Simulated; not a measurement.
## The energy per atom of Ti5S8 (C2/m)

Wanted: Ti5S8 (C2/m) at rest, in the settings of the defect cells.

Program: an electronic-structure code. Level of theory: plane-wave PAW DFT, r2SCAN; relaxation of a reference phase for chemical potentials; PAW set soft_1. Results are calculated unless marked as measured.

## Step 1: The starting structure

Symmetry: C2/m, No. 12, monoclinic system. Conventional cell: a = 11.552 Å, b = 6.878 Å, c = 8.240 Å, α = 90.00°, β = 133.89°, γ = 90.00°. Ti has 6 S at 2.38 to 2.49 Å nearest. Ti has 6 S at 2.40 to 2.49 Å nearest. Nearest to Ti lie 6 S at 2.45 to 2.46 Å. Nearest to S lie 3 Ti at 2.38 to 2.40 Å. Nearest to S lie 4 Ti at 2.44 to 2.49 Å. Nearest to S lie 4 Ti at 2.46 to 2.49 Å. Farther neighbours and most contacts between anions are not listed.

## Step 2: Reference phase

Lattice and positions are set free, within the symmetry that the program keeps.

r2scan/input.yaml

```yaml
crystal:
  lattice:
    - [5.7761072, -3.4392043, 0.0]
    - [5.7761072, 3.4392043, 0.0]
    - [-5.7131491, 0.0, 5.9380797]
  atoms:
    - { symbol: Ti, position: [0.73577659, 0.26422341, 0.5] }
    - { symbol: Ti, position: [0.26422341, 0.73577659, 0.5] }
    - { symbol: Ti, position: [0.25561274, 0.25561274, 0.01025641] }
    - { symbol: Ti, position: [0.74438726, 0.74438726, 0.98974359] }
    - { symbol: Ti, position: [0.0, 0.0, 0.0] }
    - { symbol: S, position: [0.54103148, 0.54103148, 0.33276208] }
    - { symbol: S, position: [0.45896852, 0.45896852, 0.66723792] }
    - { symbol: S, position: [0.95846883, 0.45767464, 0.16950029] }
    - { symbol: S, position: [0.04153117, 0.54232536, 0.83049971] }
    - { symbol: S, position: [0.54232536, 0.04153117, 0.83049971] }
    - { symbol: S, position: [0.45767464, 0.95846883, 0.16950029] }
    - { symbol: S, position: [0.03609791, 0.03609791, 0.33106978] }
    - { symbol: S, position: [0.96390209, 0.96390209, 0.66893022] }
basis:
  ecutwfc: 500
  xc_grid: 2
hamiltonian:
  xc: r2scan
  pseudopotentials: { kind: paw, paw: { folder: soft_1 } }
kpoints:
  mp_grid: { grid: [7, 7, 7] }
scf:
  occupations: { method: fermi_dirac, width: 0.05 }
  max_iter: 150
output:
  forces: true
  stress: true
relax:
  f_tol: 0.01
  max_steps: 60
  cell: {}
checkpoint:
  write: "../r2scan.run"
  compress: false
  write_wavefunctions: false
  write_every: 100000
```

Command:

```console
$ dft run input.yaml --threads 4 --pin off --max-ram 6594MiB --backend cpu --events-out ev --progress --plain --runs-dir out
```

Numbers of over 12 decimals in the logs are rounded to 6 here.

The program printed:

```text
[... repeated set-up lines and file paths are left out, and long positions are rounded to six places ...]
Engine: dft, x86_64-unknown-linux-gnu
Pseudopotentials: kind: paw
Pseudopotential: Ti, paw, valence charge 12, recommended cutoff 500 eV (meta_gga), soft_1/Ti.paw
Pseudopotential: S, paw, valence charge 6, recommended cutoff 500 eV (meta_gga), soft_1/S.paw
Functional definition: r2SCAN
  parameter k0 = 0.174
  parameter k1 = 0.065
  parameter a1 = 4.9479
  exchange = r2scan_x(k0 = k0, k1 = k1, a1 = a1)
  correlation = r2scan_c
Crystal: 13 atoms, lattice volume = 235.922 Å³
Basis set: ecut = 500 eV, 6017 PW (Γ), exchange–correlation on 100×100×128 points (8 copies of the dense FFT grid, shifted against one another)
Bands: 67, of which v1, the nominal top of the filled ones, is band 54 counted from 1 (53 counted from 0)
Symmetry: 4 space group operations
Space group: C2/m (ITA 12), of the structure as read, at distance tolerance 6.2e-5 Å
k-points: 100 of 343
Non-local potential: Ti, projectors of the file, l = 0: 3, l = 1: 2, l = 2: 3, l = 3: 1
Non-local potential: S, projectors of the file, l = 0: 2, l = 1: 2, l = 2: 1
PAW form: soft (Blöchl's): semilocal exchange-correlation on the pseudo side does not see the compensation charge
PAW frozen core: Ti, regenerated for the run's functional (the file was generated under x = pbe(κ = 0.804, μ = 0.219515), c = pbe(β = 0.066725))
PAW frozen core: S, regenerated for the run's functional (the file was generated under x = pbe(κ = 0.804, μ = 0.219515), c = pbe(β = 0.066725))
PAW one-centre angular grid: Ti, 590 points (default); XC on 160 Gauss nodes
PAW one-centre angular grid: S, 302 points (default); XC on 160 Gauss nodes
Initial density: superposition of atomic densities (chi_scale 0.1, normalization cell, long waves kept (reshape's long-wave potential 0.05 eV rms))
Initial wavefunctions: pseudopotential atomic-orbital guess
Functional: x = r2scan, c = r2scan; τ floored in thin density (d = 2e-4 eV/Å³)
SCF iter   1: F=—  HF=-19792.188103 eV  |F-HF|=—  |Δ(HF+E_count)|=         —  Δρ=5.56e-2  dr2=2.19e1  dr2_τ=2.98e-1  ethr=3.10e-3  ⟨swp⟩=7.0  Hψ=27972  notcnv=0
preconditioner: auto → Kerker (q_TF=auto, 2.395 Å⁻¹)  [metal: Δε(μ)=0.002 eV  Ē_g=6.707 eV  σ=0.050 eV  W_gap=0.01  n_scr=58 (ndim 8)  ℏωp=19.9 eV  f_vac=0.000  D(μ)=6.47/eV (n_scr^D=46)]
SCF iter   2: F=—  HF=-19790.414696 eV  |F-HF|=—  |Δ(HF+E_count)|=    1.77e0  Δρ=4.21e-2  dr2=7.20e0  dr2_τ=3.79e-1  ethr=3.10e-3  ⟨swp⟩=3.4  Hψ=12792  notcnv=0  defer=1
SCF iter   3: F=—  HF=-19790.016590 eV  |F-HF|=—  |Δ(HF+E_count)|=   3.98e-1  Δρ=3.13e-2  dr2=6.15e0  dr2_τ=1.76e-1  ethr=3.10e-3  ⟨swp⟩=3.2  Hψ=16717  notcnv=0  defer=75
SCF iter   4: F=—  HF=-19789.460861 eV  |F-HF|=—  |Δ(HF+E_count)|=   5.56e-1  Δρ=1.27e-2  dr2=1.04e0  dr2_τ=4.80e-2  ethr=3.10e-3  ⟨swp⟩=3.3  Hψ=12709  notcnv=0  defer=60
SCF iter   5: F=—  HF=-19789.356200 eV  |F-HF|=—  |Δ(HF+E_count)|=   1.05e-1  Δρ=7.87e-3  dr2=2.59e-1  dr2_τ=8.05e-3  ethr=9.61e-4  ⟨swp⟩=3.0  Hψ=10528  notcnv=0  defer=50
SCF iter   6: F=—  HF=-19789.364508 eV  |F-HF|=—  |Δ(HF+E_count)|=   8.31e-3  Δρ=7.24e-3  dr2=2.58e-1  dr2_τ=8.59e-3  ethr=2.40e-4  ⟨swp⟩=3.5  Hψ=10243  notcnv=0  defer=10
SCF iter   7: F=—  HF=-19789.352254 eV  |F-HF|=—  |Δ(HF+E_count)|=   1.23e-2  Δρ=1.87e-3  dr2=1.22e-2  dr2_τ=5.70e-4  ethr=2.39e-4  ⟨swp⟩=2.8  Hψ=8694  notcnv=0  defer=2
SCF iter   8: F=—  HF=-19789.353295 eV  |F-HF|=—  |Δ(HF+E_count)|=   1.04e-3  Δρ=1.31e-3  dr2=6.39e-3  dr2_τ=2.19e-4  ethr=1.13e-5  ⟨swp⟩=2.1  Hψ=13192  notcnv=0
SCF iter   9: F=—  HF=-19789.353035 eV  |F-HF|=—  |Δ(HF+E_count)|=   2.59e-4  Δρ=2.13e-4  dr2=1.77e-4  dr2_τ=8.43e-6  ethr=5.91e-6  ⟨swp⟩=2.0  Hψ=8736  notcnv=0
SCF iter  10: F=—  HF=-19789.353054 eV  |F-HF|=—  |Δ(HF+E_count)|=   1.88e-5  Δρ=7.48e-5  dr2=2.26e-5  dr2_τ=5.32e-7  ethr=1.64e-7  ⟨swp⟩=2.1  Hψ=9558  notcnv=0
SCF iter  11: F=—  HF=-19789.352944 eV  |F-HF|=—  |Δ(HF+E_count)|=   1.10e-4  Δρ=2.11e-5  dr2=2.20e-6  dr2_τ=4.88e-8  ethr=2.10e-8  ⟨swp⟩=2.7  Hψ=10204  notcnv=0
SCF iter  12: F=—  HF=-19789.352944 eV  |F-HF|=—  |Δ(HF+E_count)|=   2.97e-8  Δρ=7.98e-6  dr2=2.80e-7  dr2_τ=8.82e-9  ethr=2.03e-9  ⟨swp⟩=2.1  Hψ=8420  notcnv=0
SCF iter  13: F=—  HF=-19789.352944 eV  |F-HF|=—  |Δ(HF+E_count)|=   2.65e-8  Δρ=9.53e-6  dr2=3.55e-7  dr2_τ=1.68e-8  ethr=9.26e-11  ⟨swp⟩=5.0  Hψ=24185  notcnv=0
SCF iter  14: F=-19789.352944 eV  HF=-19789.352944 eV  |F-HF|=5.40e-8  |Δ(HF+E_count)|=   2.89e-8  Δρ=3.91e-6  dr2=6.08e-8  dr2_τ=4.30e-10  ethr=9.26e-11  ⟨swp⟩=3.1  Hψ=22367  notcnv=0
SCF 1 converged in 14 iterations: F = -19789.352944 eV  dr2 = 6.08e-8
  greatest PAW one-centre occupation: 1.000 electrons in one spin orbital (limit 2), on the Ti atom at site 1 (counted from 0), in its partial waves of l = 0
relax step   1: F+E_penalty+E_count = -19789.35294435 eV  Δ(F+E_penalty+E_count) = +0.000e0 eV  max|allowed force component| = 2.907e-2 eV/Å  Δτ_max = 0.0000 Å  P = -0.028 GPa  Ω = 235.922 Å³  (14 SCF iters, dr2 threshold 1.00e-7 eV, accepted)
[... the SCF cycles and remarks between the steps are left out from here to the last step ...]
relax step   2: F+E_penalty+E_count = -19789.35312790 eV  Δ(F+E_penalty+E_count) = -1.836e-4 eV  max|allowed force component| = 1.312e-2 eV/Å  Δτ_max = 0.0093 Å  P = -0.011 GPa  Ω = 236.169 Å³  energy of the carried Pulay correction = -7.795e-5 eV  (5 SCF iters, dr2 threshold 5.28e-8 eV, accepted)
relax step   3: F+E_penalty+E_count = -19789.35333412 eV  Δ(F+E_penalty+E_count) = -2.062e-4 eV  max|allowed force component| = 6.256e-3 eV/Å  Δτ_max = 0.0026 Å  P = +0.002 GPa  Ω = 236.002 Å³  energy of the carried Pulay correction = -2.511e-5 eV  (5 SCF iters, dr2 threshold 1.10e-8 eV, accepted)
Initial wavefunctions: pseudopotential atomic-orbital guess (no wavefunctions were taken with the density)
iter 1 solved again at ethr=1.56e-6 eV; its pass at ethr=3.10e-3 eV (dr2=1.68e-3 eV) is discarded
SCF iter   1: F=—  HF=-19789.353479 eV  |F-HF|=—  |Δ(HF+E_count)|=         —  Δρ=3.93e-6  dr2=3.59e-8  dr2_τ=9.26e-9  ethr=1.56e-6  ⟨swp⟩=3.9  Hψ=44642  notcnv=0
eigensolver tolerance schedule: the retry pair's looser diagonalisation over-reported the residual by 46827.64 of it (diagonalisation noise at an unbounded share of the residual, at the tolerance the schedule requests for it); [...]
SCF iter   2: F=—  HF=-19789.353362 eV  |F-HF|=—  |Δ(HF+E_count)|=   1.17e-4  Δρ=4.82e-6  dr2=7.49e-8  dr2_τ=4.68e-9  ethr=3.33e-11  ⟨swp⟩=4.4  Hψ=19861  notcnv=0
SCF iter   3: F=—  HF=-19789.353362 eV  |F-HF|=—  |Δ(HF+E_count)|=   1.61e-8  Δρ=1.51e-6  dr2=6.20e-9  dr2_τ=6.06e-10  ethr=3.33e-11  ⟨swp⟩=2.1  Hψ=10192  notcnv=0
SCF iter   4: F=—  HF=-19789.353362 eV  |F-HF|=—  |Δ(HF+E_count)|=  1.49e-10  Δρ=8.81e-7  dr2=2.22e-9  dr2_τ=1.63e-10  ethr=5.74e-12  ⟨swp⟩=2.1  Hψ=10071  notcnv=0
SCF iter   5: F=—  HF=-19789.353362 eV  |F-HF|=—  |Δ(HF+E_count)|=  1.75e-10  Δρ=2.83e-7  dr2=2.58e-10  dr2_τ=1.79e-11  ethr=2.05e-12  ⟨swp⟩=2.0  Hψ=9389  notcnv=0
SCF iter   6: F=-19789.353362 eV  HF=-19789.353362 eV  |F-HF|=3.64e-11  |Δ(HF+E_count)|=  2.55e-11  Δρ=1.25e-7  dr2=4.68e-11  dr2_τ=3.63e-12  ethr=1.00e-12  ⟨swp⟩=5.0  Hψ=24100  notcnv=0
SCF 4 converged in 6 iterations: F = -19789.353362 eV  dr2 = 4.68e-11
relax step   4: F+E_penalty+E_count = -19789.35336184 eV  Δ(F+E_penalty+E_count) = -2.772e-5 eV  max|allowed force component| = 6.234e-3 eV/Å  Δτ_max = 0.0000 Å  P = +0.003 GPa  Ω = 236.002 Å³  stress off target by 6.73e-3 GPa  SCF on the basis re-selected at this cell (its energy is not comparable with the rows above)  (6 SCF iters)
basis re-selected at this cell: Δ(F+E_penalty+E_count) = -2.772e-5 eV, ΔP = +0.000 GPa vs the last step (what re-selecting the basis moved, of the pressure what is left beyond the Pulay correction that the steps carried, after the strain that the cell walked [...]
SCF converged after 6 iterations
Free energy (F): -19789.353362 eV
Harris-Foulkes:  -19789.353362 eV  (|F-HF|=3.64e-11)
Internal energy: -19789.299696 eV  (E = F + TS)
E sigma→0 (E₀):  -19789.326529 eV
Entropy (-TS):   -0.053666 eV (-4.128 meV/atom)
Fermi energy:    9.429461 eV
--- Per-component energies (eV) ---
  E_band       = -1065.676456
  E_kinetic    = 2249.541760
  E_local      = -7294.461866  (includes V_loc(G=0)·N_el)
  E_nonlocal   = 567.370029
  E_hartree    = 2909.888985
  E_xc         = -1239.694776
  E_vxc        = -1524.950268  (∫ρ·V_xc dr)
  E_paw        = -10184.960418  (= ΣΔE_a)
  E_vpaw       = -968.316954  (= ΣTr[D̂ρ^β])
  E_aug_tail   = -0.000123  (compensation charges beyond the density's cutoff)
  E_vtau       = 85.362609  (kinetic-family band-sum trace: ∫τ·v_τ [+ j·A + Jᵃ·Aᵃ] dr)
  E_ewald      = -6794.837872
  E_core_change = -2.145416  (= ΣΔE_core)
  E_smearing   = -0.053666  (= −TS)
  E_closure    = 0.000000  (closes the sum)
  Σ components = -19789.353362   (vs F -19789.353362, Δ=0.00e0)
--- Forces (eV/Å), atoms counted from 1 ---
  atom   1  Ti     0.00000000     0.00035172    -0.00000000
  atom   2  Ti     0.00000000    -0.00035172     0.00000000
  atom   3  Ti    -0.00623444     0.00000000    -0.00062702
  atom   4  Ti     0.00623444    -0.00000000     0.00062702
  atom   5  Ti    -0.00000000     0.00000000     0.00000000
  atom   6  S     -0.00017379    -0.00000000    -0.00055369
  atom   7  S      0.00017379     0.00000000     0.00055369
  atom   8  S     -0.00087784    -0.00109175     0.00123474
  atom   9  S      0.00087784     0.00109175    -0.00123474
  atom  10  S      0.00087784    -0.00109175    -0.00123474
  atom  11  S     -0.00087784     0.00109175     0.00123474
  atom  12  S     -0.00164122    -0.00000000    -0.00224004
  atom  13  S      0.00164122     0.00000000     0.00224004
  max |Σ_I F_I| component: 1.73e-18 eV/Å
--- Stress (GPa, compression-positive) ---
        0.002409       0.000000      -0.005499
        0.000000       0.005376      -0.000000
       -0.005496      -0.000000      -0.000253
  P = ⅓ Tr σ = 0.0025 GPa (0.025 kbar)
--- Relaxed structure (3 steps of the walk, 3 accepted, 1 SCFs on fresh bases) ---
  F+E_penalty+E_count = -19789.35336184 eV   max|allowed force component| = 6.234e-3 eV/Å   (the final SCF, on the basis selected at the relaxed cell)
  cell:  # Å, volume = 236.0020 Å³
    - [5.771402, -3.441311, 0.00198624]
    - [5.771402, 3.441311, 0.00198624]
    - [-5.706454, -1.1624698153130676e-18, 5.939321]
  atoms:
    - { symbol: Ti, position: [0.735551, 0.264449, 0.500000] }
    - { symbol: Ti, position: [0.264449, 0.735551, 0.500000] }
    - { symbol: Ti, position: [0.255959, 0.255959, 0.010446] }
    - { symbol: Ti, position: [0.744041, 0.744041, 0.989554] }
    - { symbol: Ti, position: [0, 0, 0] }
    - { symbol: S, position: [0.541314, 0.541314, 0.332834] }
    - { symbol: S, position: [0.458686, 0.458686, 0.667166] }
    - { symbol: S, position: [0.959011, 0.457333, 0.169630] }
    - { symbol: S, position: [0.040989, 0.542667, 0.830370] }
    - { symbol: S, position: [0.542667, 0.040989, 0.830370] }
    - { symbol: S, position: [0.457333, 0.959011, 0.169630] }
    - { symbol: S, position: [0.035294, 0.035294, 0.330375] }
    - { symbol: S, position: [0.964706, 0.964706, 0.669625] }
```

It took 1.9 min on 4 threads of Intel Xeon Platinum 8488C (Sapphire Rapids), shared host; peak memory 1.9 GiB.

The steps of the relaxation:

| step | energy less that of the first step (eV) | largest force component (eV/Å) | pressure (GPa) | volume (Å³) |
| --- | --- | --- | --- | --- |
| 1 | 0.0000 | 0.0291 | -0.03 | 235.92 |
| 2 | -0.0002 | 0.0131 | -0.01 | 236.17 |
| 3 | -0.0004 | 0.0063 | 0.00 | 236.00 |
| 4* | -0.0004 | 0.0062 | 0.00 | 236.00 |

Relaxation steps marked * repeat the geometry before them on a plane-wave basis chosen anew for their cell, so energy and pressure can jump there.

The run keeps the 4 symmetry operations that it works with, so distortions that break them were not tested.

| cell as run | before | after | change |
| --- | --- | --- | --- |
| a (Å) | 6.722 | 6.720 | -0.0 % |
| b (Å) | 6.722 | 6.720 | -0.0 % |
| c (Å) | 8.240 | 8.236 | -0.0 % |
| α (°) | 126.56 | 126.50 | -0.0 % |
| β (°) | 126.56 | 126.50 | -0.0 % |
| γ (°) | 61.54 | 61.61 | +0.1 % |
| volume (Å³/atom) | 18.15 | 18.15 | +0.0 % |

The relaxed structure:

```xyz
13
Lattice="5.7714 -3.4413 0.0020 5.7714 3.4413 0.0020 -5.7065 0.0000 5.9393" Properties=species:S:1:pos:R:3 pbc="T T T"
Ti    2.9182   -1.6212    2.9716
Ti    2.9182    1.6212    2.9716
Ti    2.8949    0.0000    0.0631
Ti    2.9415    0.0000    5.8802
Ti    0.0000    0.0000    0.0000
S     4.3490    0.0000    1.9790
S     1.4874    0.0000    3.9643
S     7.2063   -1.7264    1.0103
S    -1.3700    1.7264    4.9330
S    -1.3700   -1.7264    4.9330
S     7.2063    1.7264    1.0103
S    -1.4779    0.0000    1.9623
S     7.3142    0.0000    3.9809
```

Numbers from this step:

| Property | Result |
| --- | --- |
| energy per atom on the program's zero | -1522.2559 eV |

The cell grew by 0.0 % in volume. First to last step the energy falls by 0.000 eV, across changes of basis; the largest move, 0.007 Å, is that of S12 and 1 other atom alike.

## Step 3: Summary of results

| Property | Result |
| --- | --- |
| formation energy from Ti (hcp) and S (Pnnm) | -1.617 eV/atom |
| volume per atom, start and end | 18.15 and 18.15 Å³ |
| cell vectors at the end, lengths | 6.720, 6.720, 8.236 Å |

In words: The cell grew by 0.0 % in volume. First to last step the energy falls by 0.000 eV, across changes of basis; the largest move, 0.007 Å, is that of S12 and 1 other atom alike. The energy per atom is on the program's own zero and has a meaning only in differences between runs alike.

[Logs are printed without paths, hosts, clocks, repeated set-up lines and the standing remarks that a program may print on its own settings, such as how far it seeks lower states.]

[Elemental Th, Pa, Ac and Ra were run at their measured lattice, without relaxation.]

[Hosts, paths, dates, database ids (printed as entryN), source tags and the programs' standing remarks are cut or masked in the printed files.]
